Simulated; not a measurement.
# Calculated records

```
! title: Beyond Born charges in BeSe
! method: DFT LDA, scalar-relativistic, plane waves, norm-conserving pseudopotentials
! program: unnamed code
! settings of one run: cutoff 1197.3 eV, 10×10×10 k-mesh, fixed occupations, PAW set nc
! cost: 3 runs, 1.6 h in all on 4 threads of Intel Xeon at 2.50GHz (Skylake/Cascade Lake), shared host (the runs of this entry)
! notes: The database entry behind the starting cell differs from later determinations by our own check (about 1.3 % short).
! largest quadrupole component, 6×6×6 mesh: 3.59 e·Å
! largest clamped-ion piezoelectric component: 0.631 C/m²
CELL_PARAMETERS angstrom
0.00000 2.54100 2.54100
2.54100 0.00000 2.54100
2.54100 2.54100 0.00000
ATOMIC_POSITIONS crystal
Be 0.00000 0.00000 0.00000
Se 0.75000 0.75000 0.75000
```

[Launcher and loader lines and one remark on files are left out of these logs.]

[Logs are printed without paths, hosts, clocks, repeated set-up lines and the standing remarks that a program may print on its own settings, such as how far it seeks lower states.]

[Hosts, paths, dates, database ids (printed as entryN), source tags and the programs' standing remarks are cut or masked in the printed files.]
